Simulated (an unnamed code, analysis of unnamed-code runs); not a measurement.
# Migration in TeO2 (P4_12_12): V_O hop (2.6 Å), charge 0

Wanted: path and barrier of a jump of O in TeO2 (P4_12_12) at charge 0. The case: V_O hop (2.6 Å), in a cell of 48 host atoms with 1 O taken out.

Program: the unnamed code. Level of theory: plane-wave PAW DFT, LDA; nudged elastic band between two relaxed defect structures. Results are calculated unless marked as measured.

**1. Starting point**

The cell holds 47 atoms: 16 Te and 31 O. Cell: a = 9.969 Å, b = 9.969 Å, c = 9.969 Å, α = 123.2°, β = 123.2°, γ = 84.6°. It derives from TeO2 (space group P4_12_12). Nearest the centre at fractional (0.379, 0.252, 0.317): O33 at 1.31 Å, Te9 at 1.52 Å, O29 at 2.52 Å, Te1 at 2.74 Å, O19 at 2.87 Å, O45 at 2.93 Å, Te3 at 3.07 Å, Te13 at 3.20 Å.

The cell's shortest repeat is 9.5 Å.

**2. Relaxation of the start point, charge 0**

A barrier is counted from a minimum, so both ends are relaxed first. Small random displacements break the symmetry of the ideal sites, so that the defect can distort if it gains by it.

The input, q0.start/input.yaml:

```yaml
crystal:
  lattice:
    - [-4.74415802, 4.74415802, 7.37272066]
    - [4.74415802, -4.74415802, 7.37272066]
    - [4.74415802, 4.74415802, -7.37272066]
  atoms:
    - { symbol: Te, position: [0.24350387, 0.24350387, 0.98700774] }
    - { symbol: Te, position: [0.24350387, 0.74350387, 0.48700774] }
    - { symbol: Te, position: [0.74350387, 0.24350387, 0.48700774] }
    - { symbol: Te, position: [0.74350387, 0.74350387, 0.98700774] }
    - { symbol: Te, position: [0.11850387, 0.13149613, 0.5] }
    - { symbol: Te, position: [0.11850387, 0.63149613, 0.0] }
    - { symbol: Te, position: [0.61850387, 0.13149613, 0.0] }
    - { symbol: Te, position: [0.61850387, 0.63149613, 0.5] }
    - { symbol: Te, position: [0.38149613, 0.36850387, 0.5] }
    - { symbol: Te, position: [0.38149613, 0.86850387, 0.0] }
    - { symbol: Te, position: [0.88149613, 0.36850387, 0.0] }
    - { symbol: Te, position: [0.88149613, 0.86850387, 0.5] }
    - { symbol: Te, position: [0.00649613, 0.00649613, 0.01299226] }
    - { symbol: Te, position: [0.00649613, 0.50649613, 0.51299226] }
    - { symbol: Te, position: [0.50649613, 0.00649613, 0.51299226] }
    - { symbol: Te, position: [0.50649613, 0.50649613, 0.01299226] }
    - { symbol: O, position: [0.08332441, 0.02916877, 0.80609802] }
    - { symbol: O, position: [0.08332441, 0.52916877, 0.30609802] }
    - { symbol: O, position: [0.58332441, 0.02916877, 0.30609802] }
    - { symbol: O, position: [0.58332441, 0.52916877, 0.80609802] }
    - { symbol: O, position: [0.47307075, 0.02722639, 0.69390198] }
    - { symbol: O, position: [0.47307075, 0.52722639, 0.19390198] }
    - { symbol: O, position: [0.97307075, 0.02722639, 0.19390198] }
    - { symbol: O, position: [0.97307075, 0.52722639, 0.69390198] }
    - { symbol: O, position: [0.22277361, 0.27692925, 0.80609802] }
    - { symbol: O, position: [0.22277361, 0.77692925, 0.30609802] }
    - { symbol: O, position: [0.72277361, 0.27692925, 0.30609802] }
    - { symbol: O, position: [0.72277361, 0.77692925, 0.80609802] }
    - { symbol: O, position: [0.40222639, 0.20832441, 0.55415564] }
    - { symbol: O, position: [0.40222639, 0.70832441, 0.05415564] }
    - { symbol: O, position: [0.90222639, 0.20832441, 0.05415564] }
    - { symbol: O, position: [0.90222639, 0.70832441, 0.55415564] }
    - { symbol: O, position: [0.22083123, 0.16667559, 0.19390198] }
    - { symbol: O, position: [0.22083123, 0.66667559, 0.69390198] }
    - { symbol: O, position: [0.72083123, 0.16667559, 0.69390198] }
    - { symbol: O, position: [0.72083123, 0.66667559, 0.19390198] }
    - { symbol: O, position: [0.04167559, 0.34777361, 0.94584436] }
    - { symbol: O, position: [0.04167559, 0.84777361, 0.44584436] }
    - { symbol: O, position: [0.54167559, 0.84777361, 0.94584436] }
    - { symbol: O, position: [0.15192925, 0.34583123, 0.55415564] }
    - { symbol: O, position: [0.15192925, 0.84583123, 0.05415564] }
    - { symbol: O, position: [0.65192925, 0.34583123, 0.05415564] }
    - { symbol: O, position: [0.65192925, 0.84583123, 0.55415564] }
    - { symbol: O, position: [0.40416877, 0.09807075, 0.94584436] }
    - { symbol: O, position: [0.40416877, 0.59807075, 0.44584436] }
    - { symbol: O, position: [0.90416877, 0.09807075, 0.44584436] }
    - { symbol: O, position: [0.90416877, 0.59807075, 0.94584436] }
basis:
  ecutwfc: 420
  xc_grid: 2
hamiltonian:
  xc: lda
kpoints:
  mp_grid: { grid: [1, 1, 1], shift: [0.25, 0.25, 0.25] }
scf:
  occupations: { method: fixed }
  max_iter: 60
output:
  forces: true
relax:
  f_tol: 0.02
  max_steps: 70
  random_displacement: { amplitude: 0.03, seed: 8426 }
```

Started as:

```sh
> dft run input.yaml --threads 8 --pin off --max-ram 14131MiB --backend cpu --events-out ev --progress --plain --runs-dir out
```

Numbers of over 12 decimals in the logs are rounded to 6 here.

The log of the run:

```text
[... repeated set-up lines and file paths are left out, and long positions are rounded to six places ...]
The last accepted step is kept in <dir> (removed where the run ends without a failure and the disk answers)
Engine: dft, aarch64-unknown-linux-gnu
Pseudopotentials: kind: paw
Pseudopotential: Te, paw, valence charge 16, recommended cutoff 420 eV (normal), Te.paw
Pseudopotential: O, paw, valence charge 6, recommended cutoff 420 eV (normal), O.paw
Functional definition: SPW92
  exchange = slater_x
  correlation = pw_c
Crystal: 47 atoms, lattice volume = 663.752 Å³
Basis set: ecut = 420 eV, 13009 PW (Γ), exchange–correlation on 144×144×144 points (8 copies of the dense FFT grid, shifted against one another)
Bands: 268, of which v1, the nominal top of the filled ones, is band 221 counted from 1 (220 counted from 0)
Symmetry: 1 space group operations
k-points: 1
Non-local potential: Te, projectors of the file, l = 0: 2, l = 1: 2, l = 2: 2, l = 3: 2
Non-local potential: O, projectors of the file, l = 0: 2, l = 1: 2, l = 2: 1
PAW form: soft (Blöchl's): semilocal exchange-correlation on the pseudo side does not see the compensation charge
PAW frozen core: Te, regenerated for the run's functional, and the local potential with it (the file was generated under x = pbe(κ = 0.804, μ = 0.219515), c = pbe(β = 0.066725))
PAW frozen core: O, regenerated for the run's functional, and the local potential with it (the file was generated under x = pbe(κ = 0.804, μ = 0.219515), c = pbe(β = 0.066725))
PAW one-centre angular grid: Te, 590 points (default); XC on 64 Gauss nodes
PAW one-centre angular grid: O, 110 points (default); XC on 64 Gauss nodes
Initial density: superposition of atomic densities (neutral atoms: chi_scale 0, normalization atom), corrected by the library's trained network
Initial wavefunctions: pseudopotential atomic-orbital guess
Functional: x = slater, c = lda
SCF iter   1: F=—  HF=-126416.703841 eV  |F-HF|=—  |Δ(HF+E_count)|=         —  Δρ=1.53e-2  dr2=1.48e0  ethr=1.77e-3  ⟨swp⟩=5.0  Hψ=965  notcnv=0  defer=43
preconditioner: auto → Resta (q_TF=auto, 2.550 Å⁻¹)  ε∞=4.8  [insulator: Δε(μ)=1.484 eV  Ē_g=12.383 eV  n_scr=176 (ndim 8)  ℏωp=24.2 eV  f_vac=0.038  ε∞_Penn≈4.8]
SCF iter   2: F=—  HF=-126416.328479 eV  |F-HF|=—  |Δ(HF+E_count)|=   3.75e-1  Δρ=4.15e-3  dr2=5.87e-2  ethr=3.34e-4  ⟨swp⟩=2.0  Hψ=368  notcnv=0  defer=44
SCF iter   3: F=—  HF=-126416.315726 eV  |F-HF|=—  |Δ(HF+E_count)|=   1.28e-2  Δρ=1.94e-3  dr2=2.00e-2  ethr=1.33e-5  ⟨swp⟩=2.0  Hψ=338  notcnv=0  defer=45
SCF iter   4: F=—  HF=-126416.311916 eV  |F-HF|=—  |Δ(HF+E_count)|=   3.81e-3  Δρ=8.19e-4  dr2=4.55e-3  ethr=4.53e-6  ⟨swp⟩=2.0  Hψ=318  notcnv=0  defer=45
SCF iter   5: F=—  HF=-126416.311450 eV  |F-HF|=—  |Δ(HF+E_count)|=   4.66e-4  Δρ=3.17e-4  dr2=8.18e-4  ethr=1.03e-6  ⟨swp⟩=2.0  Hψ=363  notcnv=0  defer=44
SCF iter   6: F=—  HF=-126416.311356 eV  |F-HF|=—  |Δ(HF+E_count)|=   9.39e-5  Δρ=8.64e-5  dr2=6.30e-5  ethr=1.85e-7  ⟨swp⟩=2.0  Hψ=324  notcnv=0  defer=44
SCF iter   7: F=—  HF=-126416.311361 eV  |F-HF|=—  |Δ(HF+E_count)|=   4.84e-6  Δρ=6.65e-5  dr2=3.02e-5  ethr=2.26e-9  ⟨swp⟩=5.0  Hψ=856  notcnv=0
SCF iter   8: F=-126416.311355 eV  HF=-126416.311355 eV  |F-HF|=2.90e-7  |Δ(HF+E_count)|=   5.12e-6  Δρ=1.28e-5  dr2=1.09e-6  ethr=2.26e-9  ⟨swp⟩=3.0  Hψ=896  notcnv=0
SCF 1 converged in 8 iterations: F = -126416.311355 eV  dr2 = 1.09e-6
  greatest PAW one-centre occupation: 1.000 electrons in one spin orbital (limit 2), on the Te atom at site 8 (counted from 0), in its partial waves of l = 2
relax step   1: F+E_penalty+E_count = -126416.31135511 eV  Δ(F+E_penalty+E_count) = +0.000e0 eV  max|allowed force component| = 1.321e0 eV/Å  Δτ_max = 0.0000 Å  (8 SCF iters, dr2 threshold 1.00e-5 eV, accepted)
[... the SCF cycles and remarks between the steps are left out from here to the last step ...]
relax step   2: F+E_penalty+E_count = -126416.81605310 eV  Δ(F+E_penalty+E_count) = -5.047e-1 eV  max|allowed force component| = 3.684e-1 eV/Å  Δτ_max = 0.1949 Å  (6 SCF iters, dr2 threshold 1.00e-4 eV, accepted)
relax step   3: F+E_penalty+E_count = -126416.91632894 eV  Δ(F+E_penalty+E_count) = -1.003e-1 eV  max|allowed force component| = 2.808e-1 eV/Å  Δτ_max = 0.0740 Å  (6 SCF iters, dr2 threshold 8.48e-6 eV, accepted)
relax step   4: F+E_penalty+E_count = -126416.87771515 eV  Δ(F+E_penalty+E_count) = +3.861e-2 eV  max|allowed force component| = 6.082e-1 eV/Å  Δτ_max = 0.1070 Å  (7 SCF iters, dr2 threshold 6.13e-6 eV, rejected (line search))
relax step   5: F+E_penalty+E_count = -126416.96059965 eV  Δ(F+E_penalty+E_count) = -4.427e-2 eV  max|allowed force component| = 6.436e-2 eV/Å  Δτ_max = 0.0522 Å  (9 SCF iters, accepted)
relax step   6: F+E_penalty+E_count = -126416.96640905 eV  Δ(F+E_penalty+E_count) = -5.809e-3 eV  max|allowed force component| = 5.781e-2 eV/Å  Δτ_max = 0.0326 Å  (7 SCF iters, accepted)
relax step   7: F+E_penalty+E_count = -126416.95231461 eV  Δ(F+E_penalty+E_count) = +1.409e-2 eV  max|allowed force component| = 1.475e-1 eV/Å  Δτ_max = 0.0676 Å  (9 SCF iters, rejected (line search))
relax step   8: F+E_penalty+E_count = -126416.96927802 eV  Δ(F+E_penalty+E_count) = -2.869e-3 eV  max|allowed force component| = 3.164e-2 eV/Å  Δτ_max = 0.0338 Å  (9 SCF iters, accepted)
relax step   9: F+E_penalty+E_count = -126416.96971581 eV  Δ(F+E_penalty+E_count) = -4.378e-4 eV  max|allowed force component| = 4.299e-2 eV/Å  Δτ_max = 0.0119 Å  (7 SCF iters, accepted)
relax step  10: F+E_penalty+E_count = -126416.96992235 eV  Δ(F+E_penalty+E_count) = -2.065e-4 eV  max|allowed force component| = 4.262e-2 eV/Å  Δτ_max = 0.0104 Å  (6 SCF iters, dr2 threshold 5.54e-7 eV, accepted)
relax step  11: F+E_penalty+E_count = -126416.97010905 eV  Δ(F+E_penalty+E_count) = -1.867e-4 eV  max|allowed force component| = 2.045e-2 eV/Å  Δτ_max = 0.0078 Å  (5 SCF iters, dr2 threshold 1.78e-6 eV, accepted)
SCF iter   1: F=—  HF=-126416.970088 eV  |F-HF|=—  |Δ(HF+E_count)|=         —  Δρ=6.39e-4  dr2=7.99e-4  ethr=2.02e-6  ⟨swp⟩=3.0  Hψ=448  notcnv=0  defer=45
SCF iter   2: F=—  HF=-126416.969968 eV  |F-HF|=—  |Δ(HF+E_count)|=   1.20e-4  Δρ=3.20e-4  dr2=2.11e-4  ethr=1.81e-7  ⟨swp⟩=2.0  Hψ=512  notcnv=0  defer=45
SCF iter   3: F=—  HF=-126416.969980 eV  |F-HF|=—  |Δ(HF+E_count)|=   1.16e-5  Δρ=1.35e-4  dr2=9.79e-5  ethr=4.76e-8  ⟨swp⟩=2.0  Hψ=360  notcnv=0  defer=42
SCF iter   4: F=—  HF=-126416.970234 eV  |F-HF|=—  |Δ(HF+E_count)|=   2.54e-4  Δρ=2.22e-5  dr2=3.14e-6  ethr=2.22e-8  ⟨swp⟩=2.0  Hψ=353  notcnv=0  defer=42
SCF iter   5: F=—  HF=-126416.970234 eV  |F-HF|=—  |Δ(HF+E_count)|=   3.12e-7  Δρ=1.27e-5  dr2=8.58e-7  ethr=7.11e-10  ⟨swp⟩=2.0  Hψ=364  notcnv=0  defer=42
SCF iter   6: F=-126416.970233 eV  HF=-126416.970233 eV  |F-HF|=2.28e-8  |Δ(HF+E_count)|=   1.13e-7  Δρ=4.67e-6  dr2=9.32e-8  ethr=2.26e-11  ⟨swp⟩=3.0  Hψ=995  notcnv=0
SCF 12 converged in 6 iterations: F = -126416.970233 eV  dr2 = 9.32e-8
relax step  12: F+E_penalty+E_count = -126416.97023344 eV  Δ(F+E_penalty+E_count) = -1.244e-4 eV  max|allowed force component| = 1.699e-2 eV/Å  Δτ_max = 0.0091 Å  (6 SCF iters, accepted)
SCF converged after 6 iterations
Free energy (F): -126416.970233 eV
Harris-Foulkes:  -126416.970233 eV  (|F-HF|=2.28e-8)
Internal energy: -126416.970233 eV  (E = F + TS)
E sigma→0 (E₀):  -126416.970233 eV
Fermi energy:    9.566745 eV
--- Per-component energies (eV) ---
  E_band       = -4108.018381
  E_kinetic    = 8338.777180
  E_local      = -28763.093545  (includes V_loc(G=0)·N_el)
  E_nonlocal   = -3328.211080
  E_hartree    = 15738.643337
  E_xc         = -4230.790812
  E_vxc        = -4570.711450  (∫ρ·V_xc dr)
  E_paw        = -76724.493017  (= ΣΔE_a)
  E_vpaw       = -7262.140150  (= ΣTr[D̂ρ^β])
  E_aug_tail   = 0.074126  (compensation charges beyond the density's cutoff)
  E_ewald      = -37461.739568
  E_core_change = 13.863145  (= ΣΔE_core)
  E_smearing   = -0.000000  (= −TS)
  E_closure    = -0.000000  (closes the sum)
  Σ components = -126416.970233   (vs F -126416.970233, Δ=0.00e0)
--- Forces (eV/Å), atoms counted from 1 ---
  atom   1  Te     0.00644486     0.00548096     0.00815281
  atom   2  Te    -0.00632509     0.00317769    -0.00022476
  atom   3  Te     0.00447619    -0.01235908    -0.00050238
  [... 5 atoms left out ...]
  atom   9  Te    -0.01205574     0.00493605     0.00659947
  [... 3 atoms left out ...]
  atom  13  Te    -0.01105757    -0.00180587     0.00293031
  [... 5 atoms left out ...]
  atom  19  O     -0.00194581     0.00583275     0.00003120
  atom  20  O      0.01154253     0.00187938     0.00442584
  [... 8 atoms left out ...]
  atom  29  O      0.00050375     0.00700472    -0.00434588
  [... 3 atoms left out ...]
  atom  33  O      0.00708248    -0.00531703    -0.01016825
  [... 10 atoms left out ...]
  atom  44  O     -0.00028717     0.00223513     0.00161396
  atom  45  O      0.00483851    -0.00340210     0.00446000
  [... 2 atoms left out ...]
  max |Σ_I F_I| component: 3.19e-5 eV/Å
--- Relaxed structure (12 steps of the walk, 10 accepted, 0 SCFs on fresh bases) ---
  F+E_penalty+E_count = -126416.97023344 eV   max|allowed force component| = 1.699e-2 eV/Å
  atoms:
    - { symbol: Te, position: [0.241960, 0.240919, 0.984896] }
    - { symbol: Te, position: [0.243114, 0.740728, 0.486022] }
    - { symbol: Te, position: [0.740119, 0.245374, 0.487873] }
    [... 5 atoms left out ...]
    - { symbol: Te, position: [0.406506, 0.360285, 0.496710] }
    [... 3 atoms left out ...]
    - { symbol: Te, position: [0.010686, 0.007584, 0.014975] }
    [... 5 atoms left out ...]
    - { symbol: O, position: [0.573601, 0.035741, 0.305783] }
    - { symbol: O, position: [0.588810, 0.529699, 0.812284] }
    [... 8 atoms left out ...]
    - { symbol: O, position: [0.398094, 0.202262, 0.553365] }
    [... 3 atoms left out ...]
    - { symbol: O, position: [0.229495, 0.156752, 0.185554] }
    [... 10 atoms left out ...]
    - { symbol: O, position: [0.396472, 0.090016, 0.931912] }
    - { symbol: O, position: [0.405700, 0.595415, 0.442849] }
    [... 2 atoms left out ...]
```

The job ended after 43 s (8 threads of Arm Neoverse V2, shared host; peak memory 1.2 GiB; 5.2 min of CPU time).

The steps of the relaxation:

| step | energy less that of the first step (eV) | largest force component (eV/Å) |
| --- | --- | --- |
| 1 | 0.0000 | 1.3210 |
| 2 | -0.5047 | 0.3684 |
| 3 | -0.6050 | 0.2808 |
| 4 | -0.5664 | 0.6082 |
| 5 | -0.6492 | 0.0644 |
| 6 | -0.6551 | 0.0578 |
| 7 | -0.6410 | 0.1475 |
| 8 | -0.6579 | 0.0316 |
| 9 | -0.6584 | 0.0430 |
| 10 | -0.6586 | 0.0426 |
| 11 | -0.6588 | 0.0204 |
| 12 | -0.6589 | 0.0170 |

Relaxation steps 4, 7 were tried and not accepted.

The atoms that moved most (Å, from the sites as typed, ahead of the random displacement, the mean shift of all atoms taken out):

| atom | dx | dy | dz | length |
| --- | --- | --- | --- | --- |
| Te9 | -0.171 | 0.142 | 0.151 | 0.269 |
| O27 | 0.116 | -0.159 | -0.106 | 0.224 |
| O33 | -0.125 | 0.049 | 0.055 | 0.145 |
| O19 | 0.078 | -0.079 | -0.018 | 0.112 |
| O40 | 0.091 | 0.027 | -0.043 | 0.105 |
| O46 | 0.061 | -0.082 | 0.011 | 0.102 |
| O44 | -0.065 | -0.064 | -0.010 | 0.092 |
| O43 | 0.015 | 0.067 | 0.024 | 0.073 |

Neighbours of O33 at the end:

| atom | distance (Å) |
| --- | --- |
| Te13 | 1.909 |
| Te9 | 2.157 |
| Te1 | 2.617 |
| O41 | 2.639 |
| O17 | 2.680 |
| O29 | 2.838 |
| O31 | 2.857 |
| O23 | 2.984 |

This step gave:

- free energy: -126416.9702 eV
- largest move from the ideal geometry of this structure, a common shift of the far atoms taken out: 0.2797 Å

The relaxation gained 0.659 eV and ended with a largest force component of 0.017 eV/Å.

**3. Relaxation of the end point, charge 0**

The end point is relaxed in the same cell and settings, so that the two energies compare.

The input, q0.end/input.yaml:

```yaml
crystal:
  lattice:
    - [-4.74415802, 4.74415802, 7.37272066]
    - [4.74415802, -4.74415802, 7.37272066]
    - [4.74415802, 4.74415802, -7.37272066]
  atoms:
    - { symbol: Te, position: [0.24350387, 0.24350387, 0.98700774] }
    - { symbol: Te, position: [0.24350387, 0.74350387, 0.48700774] }
    - { symbol: Te, position: [0.74350387, 0.24350387, 0.48700774] }
[... 5 atom lines left out ...]
    - { symbol: Te, position: [0.38149613, 0.36850387, 0.5] }
    - { symbol: Te, position: [0.38149613, 0.86850387, 0.0] }
[... 2 atom lines left out ...]
    - { symbol: Te, position: [0.00649613, 0.00649613, 0.01299226] }
[... 3 atom lines left out ...]
    - { symbol: O, position: [0.08332441, 0.02916877, 0.80609802] }
[... 1 atom line left out ...]
    - { symbol: O, position: [0.58332441, 0.02916877, 0.30609802] }
    - { symbol: O, position: [0.58332441, 0.52916877, 0.80609802] }
[... 8 atom lines left out ...]
    - { symbol: O, position: [0.40222639, 0.20832441, 0.55415564] }
[... 3 atom lines left out ...]
    - { symbol: O, position: [0.537067, 0.337332, 0.439523] }
[... 10 atom lines left out ...]
    - { symbol: O, position: [0.40416877, 0.09807075, 0.94584436] }
    - { symbol: O, position: [0.40416877, 0.59807075, 0.44584436] }
[... 1 atom line left out ...]
    - { symbol: O, position: [0.90416877, 0.59807075, 0.94584436] }
basis:
  ecutwfc: 420
  xc_grid: 2
hamiltonian:
  xc: lda
kpoints:
  mp_grid: { grid: [1, 1, 1], shift: [0.25, 0.25, 0.25] }
scf:
  occupations: { method: fixed }
  max_iter: 60
output:
  forces: true
relax:
  f_tol: 0.02
  max_steps: 70
  random_displacement: { amplitude: 0.03, seed: 8426 }
```

The log of the run:

```text
[...]
Crystal: 47 atoms, lattice volume = 663.752 Å³
Basis set: ecut = 420 eV, 13009 PW (Γ), exchange–correlation on 144×144×144 points (8 copies of the dense FFT grid, shifted against one another)
Bands: 268, of which v1, the nominal top of the filled ones, is band 221 counted from 1 (220 counted from 0)
Symmetry: 1 space group operations
k-points: 1
[...]
SCF iter   1: F=—  HF=-126416.689603 eV  |F-HF|=—  |Δ(HF+E_count)|=         —  Δρ=1.54e-2  dr2=1.53e0  ethr=1.77e-3  ⟨swp⟩=5.0  Hψ=949  notcnv=0  defer=43
[...]
SCF iter   8: F=-126416.280596 eV  HF=-126416.280597 eV  |F-HF|=1.10e-6  |Δ(HF+E_count)|=   3.32e-6  Δρ=1.71e-5  dr2=1.88e-6  ethr=2.26e-9  ⟨swp⟩=4.0  Hψ=758  notcnv=0
SCF 1 converged in 8 iterations: F = -126416.280596 eV  dr2 = 1.88e-6
[...]
atom  45  O     -0.00123728     0.00151343    -0.00128333
  [... 2 atoms left out ...]
  max |Σ_I F_I| component: 1.80e-5 eV/Å
--- Relaxed structure (9 steps of the walk, 7 accepted, 0 SCFs on fresh bases) ---
  F+E_penalty+E_count = -126416.97021096 eV   max|allowed force component| = 1.581e-2 eV/Å
  atoms:
    - { symbol: Te, position: [0.244824, 0.246023, 0.986913] }
    - { symbol: Te, position: [0.243321, 0.743125, 0.488702] }
    - { symbol: Te, position: [0.741502, 0.239178, 0.483867] }
    [... 5 atoms left out ...]
    - { symbol: Te, position: [0.377115, 0.364740, 0.494486] }
    [... 3 atoms left out ...]
    - { symbol: Te, position: [0.034582, 0.031114, 0.045822] }
    [... 5 atoms left out ...]
    - { symbol: O, position: [0.588648, 0.021415, 0.305854] }
    - { symbol: O, position: [0.576922, 0.521081, 0.790981] }
    [... 8 atoms left out ...]
    - { symbol: O, position: [0.393104, 0.198530, 0.538120] }
    [... 3 atoms left out ...]
    - { symbol: O, position: [0.522449, 0.324129, 0.417415] }
    [... 10 atoms left out ...]
    - { symbol: O, position: [0.405037, 0.102947, 0.945123] }
    - { symbol: O, position: [0.401396, 0.592560, 0.441854] }
    [... 2 atoms left out ...]
[key lines of the parts left out:]
SCF converged after 7 iterations
Free energy (F): -126416.970211 eV
Fermi energy:    9.566753 eV
```

The job ended after 31 s (8 threads; peak memory 1.2 GiB).

Relaxation path:

| step | energy less that of the first step (eV) | largest force component (eV/Å) |
| --- | --- | --- |
| 1 | 0.0000 | 1.5005 |
| 2 | -0.5248 | 0.4123 |
| 3 | -0.6433 | 0.2006 |
| 4 | -0.6693 | 0.1367 |
| 5 | -0.6171 | 0.3598 |
| 6 | -0.6873 | 0.0519 |
| 7 | -0.6872 | 0.0561 |
| 8 | -0.6891 | 0.0276 |
| 9 | -0.6896 | 0.0158 |

Relaxation steps 5, 7 were tried and not accepted.

The atoms that moved most (Å, from the sites as typed, ahead of the random displacement, the mean shift of all atoms taken out):

| atom | dx | dy | dz | length |
| --- | --- | --- | --- | --- |
| Te13 | 0.142 | 0.172 | 0.150 | 0.269 |
| O33 | -0.096 | -0.112 | -0.039 | 0.152 |
| O41 | 0.045 | 0.122 | 0.051 | 0.140 |
| O29 | -0.077 | -0.073 | -0.018 | 0.107 |
| O28 | 0.026 | -0.093 | -0.047 | 0.107 |
| O20 | -0.077 | -0.064 | 0.008 | 0.101 |
| O19 | -0.061 | 0.061 | -0.013 | 0.087 |
| O25 | 0.066 | -0.016 | 0.020 | 0.071 |

Neighbours of O33 at the end:

| atom | distance (Å) |
| --- | --- |
| Te9 | 1.903 |
| Te3 | 2.147 |
| O27 | 2.673 |
| O19 | 2.745 |
| O45 | 2.771 |
| Te8 | 2.797 |
| O20 | 2.830 |
| O29 | 2.886 |

Read from the output:

- free energy: -126416.9702 eV
- largest move from the ideal geometry of this structure, a common shift of the far atoms taken out: 0.2687 Å

The relaxation gained 0.690 eV and ended with a largest force component of 0.016 eV/Å. The end lies within 1 meV of the start.

(Part 1 of 3 ends here.)

[Logs are printed without paths, hosts, clocks, repeated set-up lines and the standing remarks that a program may print on its own settings, such as how far it seeks lower states.]

[Hosts, paths, dates, database ids (printed as entryN), source tags and the programs' standing remarks are cut or masked in the printed files.]
